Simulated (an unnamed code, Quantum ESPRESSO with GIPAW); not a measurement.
# SrAl2B2O7: from the crystal structure to its NMR spectrum

Wanted: NMR shieldings for each site of SrAl2B2O7.

Main program and level: Quantum ESPRESSO with GIPAW 8.0dev (patched build); DFT, PBEsol, plane-wave PAW (pslibrary 1.0.0 recipes), scalar-relativistic, GIPAW; a patched development version of the program.

### Step 1. Starting point

Symmetry: R32, No. 155, trigonal system. Conventional cell: a = 4.904 Å, b = 4.904 Å, c = 23.935 Å, α = 90.00°, β = 90.00°, γ = 120.00°. Nearest to Sr lie 6 O at 2.58 Å. Nearest to Al lie 4 O at 1.68 to 1.73 Å. Nearest to O lie 1 B at 1.39 Å and 1 Al at 1.73 Å and 1 Sr at 2.58 Å. Nearest to O lie 2 Al at 1.68 Å. Nearest to B lie 3 O at 1.39 Å. Farther neighbours and most contacts between anions are not listed.

Structure file:

```cif
data_structure
_symmetry_space_group_name_H-M 'P 1'
_symmetry_Int_Tables_number 1
_cell_length_a 8.4656
_cell_length_b 8.4656
_cell_length_c 8.4656
_cell_angle_alpha 33.670
_cell_angle_beta 33.670
_cell_angle_gamma 33.670
_cell_volume 166.14
loop_
_atom_site_label
_atom_site_type_symbol
_atom_site_fract_x
_atom_site_fract_y
_atom_site_fract_z
_atom_site_occupancy
Sr1 Sr 0.00000 0.00000 0.00000 1
Al2 Al 0.42963 0.42963 0.42963 1
Al3 Al 0.57037 0.57037 0.57037 1
O4 O 0.67950 0.48500 0.04280 1
O5 O 0.04280 0.67950 0.48500 1
O6 O 0.48500 0.04280 0.67950 1
O7 O 0.95720 0.51500 0.32050 1
O8 O 0.51500 0.32050 0.95720 1
O9 O 0.32050 0.95720 0.51500 1
O10 O 0.50000 0.50000 0.50000 1
B11 B 0.26473 0.26473 0.26473 1
B12 B 0.73527 0.73527 0.73527 1
```

The cell is an entry of the Crystallography Open Database; it need not be the form that is stable at ambient conditions.

### Step 2. The SCF step

The shielding is a linear response of the occupied states, which this run provides. It is converged far beyond what an energy needs, since the response uses the wavefunctions themselves. No empty states are asked for: the response is solved without them. The mesh has a spacing of 0.38 Å⁻¹ at most. The PAW files were made with ld1.x from the pslibrary 1.0.0 recipes, with GIPAW reconstruction switched on.

Contents of scf.in:

```
&control
  calculation = 'scf'
  prefix = 'x'
  outdir = './tmp/'
  pseudo_dir = './'
/
&system
  ibrav = 0
  nat = 12
  ntyp = 4
  ecutwfc = 55
  ecutrho = 330
  nbnd = 32
/
&electrons
  conv_thr = 1.0d-10
  mixing_beta = 0.7
  electron_maxstep = 100
/
ATOMIC_SPECIES
  Sr 87.620 Sr.pbesol-spn-kjpaw_psl.1.0.0-gipaw.UPF
  Al 26.982 Al.pbesol-n-kjpaw_psl.1.0.0-gipaw.UPF
  O 15.999 O.pbesol-n-kjpaw_psl.1.0.0-gipaw.UPF
  B 10.810 B.pbesol-n-kjpaw_psl.1.0.0-gipaw.UPF
CELL_PARAMETERS angstrom
  2.45181500 1.41555605 7.97819667
  -2.45181500 1.41555605 7.97819667
  0.00000000 -2.83111210 7.97819667
ATOMIC_POSITIONS crystal
  Sr 0.00000000 0.00000000 0.00000000
  Al 0.42963333 0.42963333 0.42963333
  Al 0.57036667 0.57036667 0.57036667
  O 0.67950000 0.48500000 0.04280000
  O 0.04280000 0.67950000 0.48500000
  O 0.48500000 0.04280000 0.67950000
  O 0.95720000 0.51500000 0.32050000
  O 0.51500000 0.32050000 0.95720000
  O 0.32050000 0.95720000 0.51500000
  O 0.50000000 0.50000000 0.50000000
  B 0.26473333 0.26473333 0.26473333
  B 0.73526667 0.73526667 0.73526667
K_POINTS automatic
  4 4 4 0 0 0
```

Run with:

```console
$ mpirun -np 4 pw.x -nk 4 -in scf.in > scf.out
```

Log:

```text
using ibrav=0 with symmetry is DISCOURAGED, use correct ibrav instead

     bravais-lattice index     =            0
     lattice parameter (alat)  =      15.9977  a.u.
     unit-cell volume          =    1121.1594 (a.u.)^3
     number of atoms/cell      =           12
     number of atomic types    =            4
     number of electrons       =        64.00
     number of Kohn-Sham states=           32
     kinetic-energy cutoff     =      55.0000  Ry
     charge density cutoff     =     330.0000  Ry
     scf convergence threshold =      1.0E-10
     mixing beta               =       0.7000
     number of iterations used =            8  plain     mixing
     Exchange-correlation= SLA-PW-PSX-PSC
                           (   1   4  10   8   0   0   0)
[...]
Sr               10.00    87.62000     Sr( 1.00)
     Al                3.00    26.98200     Al( 1.00)
     O                 6.00    15.99900     O ( 1.00)
     B                 3.00    10.81000     B ( 1.00)

      6 Sym. Ops. (no inversion) found
[...]
number of k points=    13
[...]
Dense  grid:   113625 G-vectors     FFT dimensions: (  96,  96,  96)

     Smooth grid:    61763 G-vectors     FFT dimensions: (  75,  75,  75)

     Check: negative core charge=   -0.000003

     Initial potential from superposition of free atoms

     starting charge      63.9880, renormalised to      64.0000
     Starting wfcs are   52 randomized atomic wfcs

     Self-consistent Calculation

     iteration #  1     ecut=    55.00 Ry     beta= 0.70
     Davidson diagonalization with overlap
     ethr =  1.00E-02,  avg # of iterations =  2.0

     total energy              =    -643.45814973 Ry
     estimated scf accuracy    <       3.26294060 Ry

     iteration #  2     ecut=    55.00 Ry     beta= 0.70
     Davidson diagonalization with overlap
     ethr =  5.10E-03,  avg # of iterations =  6.4

     negative rho (up, down):  2.251E-05 0.000E+00

     total energy              =    -645.02962581 Ry
     estimated scf accuracy    <       1.39081150 Ry

     iteration #  3     ecut=    55.00 Ry     beta= 0.70
     Davidson diagonalization with overlap
     ethr =  2.17E-03,  avg # of iterations =  4.5

     negative rho (up, down):  1.210E-05 0.000E+00

     total energy              =    -645.31582118 Ry
     estimated scf accuracy    <       0.30583287 Ry

[...]
negative rho (up, down):  7.948E-06 0.000E+00

[...]
total energy              =    -645.41495390 Ry
[...]
iteration # 27     ecut=    55.00 Ry     beta= 0.70
     Davidson diagonalization with overlap
     ethr =  3.07E-13,  avg # of iterations =  4.5

     negative rho (up, down):  2.947E-05 0.000E+00

     total energy              =    -645.41495390 Ry
     estimated scf accuracy    <          1.0E-10 Ry

     iteration # 28     ecut=    55.00 Ry     beta= 0.70
     Davidson diagonalization with overlap
     ethr =  1.60E-13,  avg # of iterations =  2.9

     negative rho (up, down):  2.947E-05 0.000E+00

     End of self-consistent calculation
     [one-electron energies left out]

!    total energy              =    -645.41495390 Ry
     total all-electron energy =     -8475.229963 Ry
     estimated scf accuracy    <          6.8E-11 Ry

     The total energy is the sum of the following terms:
     one-electron contribution =    -175.82220320 Ry
     hartree contribution      =     121.32355771 Ry
     xc contribution           =     -81.78915265 Ry
     ewald contribution        =    -179.59861768 Ry
     one-center paw contrib.   =    -329.52853807 Ry

     convergence has been achieved in  28 iterations
[...]
JOB DONE.
```

The job ended after 3.3 min (4 MPI ranks of Arm Neoverse V2, shared host; peak memory 1.2 GiB; 13 min of CPU time).

It converged in 28 cycles to an estimated accuracy of 7e-11 Ry, on 13 irreducible k-points.

### Step 3. GIPAW: job nmr

A uniform field breaks periodicity, so gipaw.x applies it as a wave of small q and takes the limit. It solves for the first-order states, builds the induced current and gets the field at each nucleus by Biot–Savart; the PAW spheres add what the smooth waves miss near the nuclei. pawproj makes the reconstruction use the PAW data sets' own projectors.

Contents of nmr.in:

```
&inputgipaw
  job = 'nmr'
  prefix = 'x'
  tmp_dir = './tmp/'
  restart_mode = 'from_scratch'
  verbosity = 'low'
  q_gipaw = 0.01
  spline_ps = .true.
  conv_threshold = 1.0d-14
  use_nmr_macroscopic_shape = .false.
  pawproj(1) = .true.
  pawproj(2) = .true.
  pawproj(3) = .true.
  pawproj(4) = .true.
/
```

Run with:

```console
$ mpirun -np 4 gipaw.x -in nmr.in > nmr.out
```

Log:

```text
[banner, memory and clock lines left out]
[a note of our patched build left out]

     Parallelizing q-star over 1 images

     IMPORTANT: XC functional enforced from input :
     Exchange-correlation= PBESOL
                           (   1   4  10   8   0   0   0)
     Any further DFT definition will be discarded
     Please, verify this is what you really want

     Check: negative core charge=   -0.000003

     negative rho (up, down):  2.947E-05 0.000E+00
[...]
projs nearly linearly dependent: l=0  n1,n2= 1, 2  s=  0.99265140
[...]
WARNING: some symmetry operations do not permute x, y and z, so the susceptibility and the shape term are
     wrong: all shieldings move alike (in wurtzite BN nosym gave 13 and 6 ppm more at 3 and 6 points an axis).
     Run pw.x with nosym, and raise the mesh until the susceptibility stays

     alpha_pv=     66.0347 eV

     spline_ps is .false., expect some extrapolation errors

     q-space interpolation up to    66.00 Rydberg

     GIPAW job: nmr
     NMR macroscopic correction: no
[...]
Computing the magnetic susceptibility     isolve=0    ethr=  0.1000E-13
     Starting from scratch
     k-point #    1 of    13      pool #  1    cpu time:       1.6
[...]
End of magnetic susceptibility calculation

     f-sum rule (1st term):
           -62.0136          0.0000         -0.0000
             0.0000        -62.0136          0.0000
             0.0000         -0.0000        -62.0040

     f-sum rule (2nd term):
            -1.2299         -0.0000          0.0000
            -0.0000         -1.2299          0.0000
             0.0000          0.0000         -1.2379

     f-sum rule (should be   -63.2388):
           -63.2435          0.0000         -0.0000
             0.0000        -63.2435          0.0000
             0.0000         -0.0000        -63.2419

[... susceptibilities left out ...]
     Contributions to the NMR chemical shifts: -------------------------------

     Macroscopic shape contribution in ppm:                    0.00
             0.0000          0.0000          0.0000
             0.0000          0.0000          0.0000
             0.0000          0.0000          0.0000

     Core contribution in ppm:

     Atom  1  Sr  pos: (  0.000000  0.000000  0.000000)  core sigma:        3439.71
     Atom  2  Al  pos: ( -0.000000 -0.000000  1.214688)  core sigma:         765.91
     Atom  3  Al  pos: ( -0.000000 -0.000000  1.612579)  core sigma:         765.91
     Atom  4  O   pos: (  0.056331  0.180405  1.137787)  core sigma:         270.50
     Atom  5  O   pos: ( -0.184401 -0.041418  1.137787)  core sigma:         270.50
     Atom  6  O   pos: (  0.128070 -0.138987  1.137787)  core sigma:         270.50
     Atom  7  O   pos: (  0.128070  0.138987  1.689481)  core sigma:         270.50
     Atom  8  O   pos: (  0.056331 -0.180405  1.689481)  core sigma:         270.50
     Atom  9  O   pos: ( -0.184401  0.041418  1.689481)  core sigma:         270.50
     Atom 10  O   pos: (  0.000000  0.000000  1.413634)  core sigma:         270.50
     Atom 11  B   pos: (  0.000000 -0.000000  0.748472)  core sigma:         164.77
     Atom 12  B   pos: (  0.000000  0.000000  2.078796)  core sigma:         164.77

     Bare contribution in ppm:

     Atom  1  Sr  pos: (  0.000000  0.000000  0.000000)  bare sigma:         106.54
[...]
Atom  2  Al  pos: ( -0.000000 -0.000000  1.214688)  bare sigma:         -18.56
[...]
Atom  3  Al  pos: ( -0.000000 -0.000000  1.612579)  bare sigma:         -18.56
[...]
Atom  4  O   pos: (  0.056331  0.180405  1.137787)  bare sigma:          42.20
[...]
Atom  5  O   pos: ( -0.184401 -0.041418  1.137787)  bare sigma:          42.20
[...]
Atom  6  O   pos: (  0.128070 -0.138987  1.137787)  bare sigma:          42.20
[...]
Atom  7  O   pos: (  0.128070  0.138987  1.689481)  bare sigma:          42.20
[...]
Atom  8  O   pos: (  0.056331 -0.180405  1.689481)  bare sigma:          42.20
[...]
Atom  9  O   pos: ( -0.184401  0.041418  1.689481)  bare sigma:          42.20
[...]
Atom 10  O   pos: (  0.000000  0.000000  1.413634)  bare sigma:          72.18
[...]
Atom 11  B   pos: (  0.000000 -0.000000  0.748472)  bare sigma:         -55.45
[...]
Atom 12  B   pos: (  0.000000  0.000000  2.078796)  bare sigma:         -55.45
[...]
Diamagnetic contribution in ppm:

     Atom  1  Sr  pos: (  0.000000  0.000000  0.000000)  dia sigma:         -26.18
[...]
Atom  2  Al  pos: ( -0.000000 -0.000000  1.214688)  dia sigma:           2.66
[...]
Atom  3  Al  pos: ( -0.000000 -0.000000  1.612579)  dia sigma:           2.66
[...]
Atom  4  O   pos: (  0.056331  0.180405  1.137787)  dia sigma:          18.32
[...]
Atom  5  O   pos: ( -0.184401 -0.041418  1.137787)  dia sigma:          18.32
[...]
Atom  6  O   pos: (  0.128070 -0.138987  1.137787)  dia sigma:          18.32
[...]
Atom  3  Al  pos: ( -0.000000 -0.000000  1.612579)  para sigma:        -259.91
[...]
Atom  4  O   pos: (  0.056331  0.180405  1.137787)  para sigma:          28.37
[...]
Atom  5  O   pos: ( -0.184401 -0.041418  1.137787)  para sigma:          28.37
[...]
Atom  6  O   pos: (  0.128070 -0.138987  1.137787)  para sigma:          28.37
[...]
Atom  7  O   pos: (  0.128070  0.138987  1.689481)  para sigma:          28.37
[...]
Atom  8  O   pos: (  0.056331 -0.180405  1.689481)  para sigma:          28.37
[...]
Atom  9  O   pos: ( -0.184401  0.041418  1.689481)  para sigma:          28.37
[...]
Atom 10  O   pos: (  0.000000  0.000000  1.413634)  para sigma:          98.62
[...]
Atom 11  B   pos: (  0.000000 -0.000000  0.748472)  para sigma:         -37.63
[...]
Atom 12  B   pos: (  0.000000  0.000000  2.078796)  para sigma:         -37.63
[...]
Paramagnetic US occ-occ contribution in ppm:

     Atom  1  Sr  pos: (  0.000000  0.000000  0.000000)  para_oo sigma:          -2.79
[...]
Atom  2  Al  pos: ( -0.000000 -0.000000  1.214688)  para_oo sigma:          -2.59
[...]
Atom  3  Al  pos: ( -0.000000 -0.000000  1.612579)  para_oo sigma:          -2.59
[...]
Atom  4  O   pos: (  0.056331  0.180405  1.137787)  para_oo sigma:          -0.71
[...]
Atom  5  O   pos: ( -0.184401 -0.041418  1.137787)  para_oo sigma:          -0.71
[...]
Atom  6  O   pos: (  0.128070 -0.138987  1.137787)  para_oo sigma:          -0.71
[...]
Atom  7  O   pos: (  0.128070  0.138987  1.689481)  para_oo sigma:          -0.71
[...]
Atom  8  O   pos: (  0.056331 -0.180405  1.689481)  para_oo sigma:          -0.71
[...]
Atom  9  O   pos: ( -0.184401  0.041418  1.689481)  para_oo sigma:          -0.71
[...]
Atom 10  O   pos: (  0.000000  0.000000  1.413634)  para_oo sigma:          -1.07
[...]
Atom 11  B   pos: (  0.000000 -0.000000  0.748472)  para_oo sigma:          -0.23
[...]
Atom 12  B   pos: (  0.000000  0.000000  2.078796)  para_oo sigma:          -0.23
[...]
Paramagnetic US L_R Q_R contribution in ppm:

     Atom  1  Sr  pos: (  0.000000  0.000000  0.000000)  para_lq sigma:         800.66
[...]
Atom  2  Al  pos: ( -0.000000 -0.000000  1.214688)  para_lq sigma:          -1.55
[...]
Atom  3  Al  pos: ( -0.000000 -0.000000  1.612579)  para_lq sigma:          -1.55
[...]
Atom  4  O   pos: (  0.056331  0.180405  1.137787)  para_lq sigma:        -205.56
[...]
Atom  5  O   pos: ( -0.184401 -0.041418  1.137787)  para_lq sigma:        -205.56
[...]
Atom  6  O   pos: (  0.128070 -0.138987  1.137787)  para_lq sigma:        -205.56
[...]
Atom  7  O   pos: (  0.128070  0.138987  1.689481)  para_lq sigma:        -205.56
[...]
Atom  8  O   pos: (  0.056331 -0.180405  1.689481)  para_lq sigma:        -205.56
[...]
Atom  9  O   pos: ( -0.184401  0.041418  1.689481)  para_lq sigma:        -205.56
[...]
Atom 10  O   pos: (  0.000000  0.000000  1.413634)  para_lq sigma:        -207.47
[...]
Atom 11  B   pos: (  0.000000 -0.000000  0.748472)  para_lq sigma:          -4.22
[...]
Atom 12  B   pos: (  0.000000  0.000000  2.078796)  para_lq sigma:          -4.22
[...]
Total NMR chemical shifts in ppm: ---------------------------------------
     (adopting the Simpson convention for anisotropy and asymmetry)-----------

     Atom  1  Sr  pos: (  0.000000  0.000000  0.000000)  Total sigma:        2910.48
          2898.7367         -0.0000         -0.0000
             0.0000       2898.7367         -0.0000
            -0.0000         -0.0000       2933.9559

     Sr      1    anisotropy:     35.22    eta:    0.0000
[...]
Atom  2  Al  pos: ( -0.000000 -0.000000  1.214688)  Total sigma:         485.96
           469.0674         -9.5612         -0.0000
             9.5612        469.0674         -0.0000
            -0.0000         -0.0000        519.7366

     Al      2    anisotropy:     50.67    eta:    0.0000
[...]
Atom  3  Al  pos: ( -0.000000 -0.000000  1.612579)  Total sigma:         485.96
[... its tensor is left out ...]
     Atom  4  O   pos: (  0.056331  0.180405  1.137787)  Total sigma:         153.11
            97.4314        -28.8058         -0.5012
           -24.6942        145.0221         -5.2622
           -12.2284          4.0368        216.8761

     O       4    anisotropy:   -101.95    eta:    0.8867
[...]
Atom  5  O   pos: ( -0.184401 -0.041418  1.137787)  Total sigma:         153.11
[... its tensor is left out ...]
     Atom  6  O   pos: (  0.128070 -0.138987  1.137787)  Total sigma:         153.11
[... its tensor is left out ...]
     Atom  7  O   pos: (  0.128070  0.138987  1.689481)  Total sigma:         153.11
[... its tensor is left out ...]
     Atom  8  O   pos: (  0.056331 -0.180405  1.689481)  Total sigma:         153.11
[... its tensor is left out ...]
     Atom  9  O   pos: ( -0.184401  0.041418  1.689481)  Total sigma:         153.11
[... its tensor is left out ...]
     Atom 10  O   pos: (  0.000000  0.000000  1.413634)  Total sigma:         251.00
           221.3020          0.0000         -0.0000
            -0.0000        221.3020         -0.0000
             0.0000         -0.0000        310.3890

     O      10    anisotropy:     89.09    eta:    0.0000
[...]
Atom 11  B   pos: (  0.000000 -0.000000  0.748472)  Total sigma:          70.41
            70.5907         -3.3346          0.0000
             3.3346         70.5907         -0.0000
             0.0000         -0.0000         70.0355

     B      11    anisotropy:     -0.56    eta:    0.0000
[...]
Atom 12  B   pos: (  0.000000  0.000000  2.078796)  Total sigma:          70.41
[... its tensor is left out ...]
```

The job ended after 26 min (4 MPI ranks; peak memory 1 GiB; 1.7 h of CPU time).

The f-sum rule is met to 0.0047 of 63.2 (0.007 %). Converged shieldings require that this miss be small, but a small miss does not prove them. gipaw.x warns that with these symmetry operations the susceptibility and the shape term are unreliable; the other terms are not touched.

From the symmetric part of each tensor, with principal values σ11 ≤ σ22 ≤ σ33: σ_iso is their mean, the span is σ33 − σ11 and the skew 3(σ_iso − σ22)/span. (gipaw.x prints an anisotropy in another convention.)

```
site  atom no.  atoms in cell  σ_iso (ppm)  span (ppm)   skew
  Sr         1              1         2910          35   1.00
  Al         2              2        486.0        50.7   1.00
O(1)         4              6        153.1       132.1  -0.09
O(2)        10              1        251.0        89.1   1.00
   B        11              2         70.4         0.6  -1.00
```

The macroscopic shape term is switched off. For a spherical sample the valence susceptibility of this run would add about 7 ppm to every site, a rough estimate, since the susceptibility converges slowly and lacks part of the PAW terms, above all in hexagonal and trigonal cells. Differences within the crystal don't depend on it, but shieldings of different compounds can't be compared to better than a few ppm without it.

An axis of order three or more runs through Sr, Al, O(2) and B, so two principal values coincide and the skew is ±1. In this run the largest span is that of O(1) (site symmetry 1), with principal values 85.1, 157.0 and 217.2 ppm.

11B, 27Al, 17O and 87Sr also have a quadrupolar coupling here. It is not given: on PAW files the efg job of this gipaw.x leaves out the augmentation charge of neighbouring atoms and can miss by tens of per cent.

### Step 4. Sites, surroundings and shifts

A shielding is counted from the bare nucleus and a shift from a reference compound, with the opposite sign. Here the reference is a mean over several measured solids, with the slope held at one.

To turn shieldings into shifts, lines fitted to measured solids are used. 11B: δ = (95.8 − σ), zero at BF3.Et2O, fitted to 4 measured values, from BN, Ca(BH4)2 and LiBH4, with a scatter of 2.2 ppm r.m.s., with σ taken with the shape term of a sphere (7.1 ppm here). Kinds of site that fitted badly were split off after the misses were seen, so the scatter is that of the points kept.

Covalently bonded atoms count as neighbours within 1.18 times the sum of their radii. Otherwise a cation's neighbours lie within 1.2 times its shortest bond (1.3 for large cations, each anion's radius taken off where they differ), and an anion's are the cations that count it.

```
site  atom no.  atoms in cell                         surroundings     bonds (Å)  δ_iso (ppm)
  Sr         1              1                                 SrO6         2.578            -
  Al         2              2                                 AlO4  1.68 to 1.73            -
O(1)         4              6  bridging Al-O-B, 138°; 3 neighbours  1.39 to 2.58            -
O(2)        10              1               bridging Al-O-Al, 180°         1.684            -
   B        11              2                                  BO3         1.388         18.3
```

By surroundings the O shieldings are bridging Al-O-B: 153.1; bridging Al-O-Al: 251.0 ppm.

### Step 5. Outcome

```yaml
11b_shift: 18.3 ppm
27al_shielding_without_shape_term: 486.0 ppm
17o_shielding_without_shape_term: 153.1, 251.0 ppm
87sr_shielding_without_shape_term: 2910 ppm
```

**Reading.** 11B has one site (BO3), with isotropic shift 18.3 ppm. No sound run at another cutoff or mesh is at hand, so convergence rests on the f-sum rule and on experience with these files. The scalar-relativistic files are used with non-relativistic response operators, which weighs most on the heavy atoms' own shieldings. This build of gipaw.x prints that it is not audited and that its numbers are no references by themselves. It also reports spline_ps as false although the input sets it; why was not traced. The sphere term behind these shifts is unreliable in hexagonal and trigonal cells, by up to a few ppm.

[Banner, clock, file and message-heading lines were taken out of the pw.x and gipaw.x logs.]

[Logs are printed without paths, hosts, clocks, repeated set-up lines and the standing remarks that a program may print on its own settings, such as how far it seeks lower states.]

[Hosts, paths, dates, database ids (printed as entryN), source tags and the programs' standing remarks are cut or masked in the printed files.]

[Where no reference line passes its bar on scatter, no shift is given, so a measured shift of this compound may stand uncompared.]
